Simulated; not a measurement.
Wanted: a high index at 1550 nm with the onset over 1.2 eV, as computed with an electronic-structure code, LDA, independent particles, without spin-orbit coupling.

Problem. Which candidate fits best?
A. HfO2 (P2_1/c)
B. SiO2 (P4_12_12)
C. InAgTe2 (I-42d)
D. La2O3 (P-3m1)
E. C (Fd-3m)

Solution. E. C: onset 5.54 eV, n(1550 nm) = 2.45, ε∞ 5.99; InAgTe2: onset 0.44 eV, n(1550 nm) = 3.58, ε∞ 12.67/13.46; SiO2: onset 7.20 eV, n(1550 nm) = 1.55, ε∞ 2.40/2.42; HfO2: onset 4.43 eV, n(1550 nm) = 2.32, ε∞ 5.33/5.35/5.03; La2O3: onset 4.00 eV, n(1550 nm) = 2.27, ε∞ 5.12/5.03. Onset means α over 10⁴ cm⁻¹ along the first axis, or the direct gap if that lies higher, at a semilocal gap, which is as a rule too small; an indirect gap lets a real crystal absorb weakly lower down.

Wall times in the study that this comes from, which may hold more runs than are used here (cutoff 420 eV), on shared hosts:

| run | level | formula | atoms | k-mesh | dense mesh | hardware | wall time |
| --- | --- | --- | --- | --- | --- | --- | --- |
| SCF and bands | PBE | InAgTe2 | 8 | 5×5×5 | – | 4 threads of Arm Neoverse V2 | 32 s |
| SCF and optical response | LDA | InAgTe2 | 8 | 5×5×5 | 6×6×6 | 4 threads of Arm Neoverse V2 | 14 min |
| SCF and bands | PBE | SiO2 | 12 | 5×5×4 | – | 4 threads of AMD EPYC 9R14 (Zen 4) | 6.3 s |
| SCF and optical response | LDA | SiO2 | 12 | 5×5×4 | 4×4×4 | 4 threads of AMD EPYC 9R14 (Zen 4) | 33 s |
| SCF and bands | PBE | C | 2 | 11×11×11 | – | 4 threads of Arm Neoverse V2 | 0.31 s |
| SCF and optical response | LDA | C | 2 | 11×11×11 | 14×14×14 | 4 threads of Arm Neoverse V2 | 1.9 s |
| SCF and bands | PBE | HfO2 | 12 | 5×5×5 | – | 4 threads of Arm Neoverse V2 | 13 s |
| SCF and optical response | LDA | HfO2 | 12 | 5×5×5 | 4×4×4 | 4 threads of Arm Neoverse V2 | 2.3 min |
| SCF and bands | PBE | La2O3 | 5 | 7×7×4 | – | 4 threads of Arm Neoverse V1 | 2.6 s |
| SCF and optical response | LDA | La2O3 | 5 | 7×7×4 | 6×6×4 | 4 threads of Arm Neoverse V1 | 33 s |
